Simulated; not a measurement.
## BAs (F-43m): free strain along [001] against strain, fitted and tested on a withheld row

System: BAs (F-43m), 1 B and 1 As in the cell. From the study “BAs (F-43m): modes against uniaxial strain along [110]”.

Method: DFT LDA, scalar-relativistic, plane waves, PAW; PAW set soft_1. Settings shared by all rows: cutoff 420 eV. The PAW files were made for PBE; the program adapts parts of them to the functional of the run, but their partial waves stay those of PBE, an approximation that was not tested in this session. Only the zone centre was solved, so an instability at another wavevector cannot show here.

Stress is positive in compression; energies are extrapolated to zero smearing, and E0 is that at rest; the edges not held and the atoms are relaxed in each cell.

Computed values, one withheld:

```tsv
strain (%)	free strain along [001] (%)
-4	?
-3	0.757
-2	0.508
-1	0.256
0	0.000
1	-0.253
2	-0.513
3	-0.776
4	-1.040
```

**Question.** Choose a law, fit it, and give the withheld free strain along [001] (strain = -4 %).

**Law.** A free edge answers a strain in proportion at first, so a cubic holds the ratio and its change. In symbols, y = c0 + c1 x + c2 x² + c3 x³, both in %, with free strain along [001] in %.

**Fit.** Least squares on 8 rows gives c0 = 0.0018485, c1 = -0.25502, c2 = -0.0012035 and c3 = -4.2929e-5.

```tsv
strain (%)	computed	fit	computed − fit
-3	0.757	0.7572	-0.0002
-2	0.508	0.5074	0.0006
-1	0.256	0.2557	0.0003
0	0.000	0.0018	-0.0018
1	-0.253	-0.2544	0.0014
2	-0.513	-0.5133	0.0003
3	-0.776	-0.7752	-0.0008
4	-1.040	-1.0402	0.0002
```

At zero strain the ratio is −c1 = 0.255, the Poisson ratio for this pair of directions.

**Prediction.** At strain = -4 % the law predicts 1.0054 %. The computed value is 1.005 %, within one unit of its last digit of the prediction. The row lies beyond the fitted rows, so this is an extrapolation. The miss is of the size of the rounding of the printed values.

Measured cost of this study's runs, whether or not they are used above (LDA, BAs, 2 atoms, cutoff 420 eV), all on 4 threads of Arm Neoverse V2, shared host:

| run | k-mesh | runs | wall time |
| --- | --- | --- | --- |
| cell relaxation | 10×10×10 | 1 | 2.3 s |
| cell relaxation | 12×12×12 | 9 | 2.1 to 11 s each |
| DFPT phonons | 12×12×12 | 9 | 15 to 18 s each |

[Logs are printed without paths, hosts, clocks, repeated set-up lines and the standing remarks that a program may print on its own settings, such as how far it seeks lower states.]

[Hosts, paths, dates, database ids (printed as entryN), source tags and the programs' standing remarks are cut or masked in the printed files.]
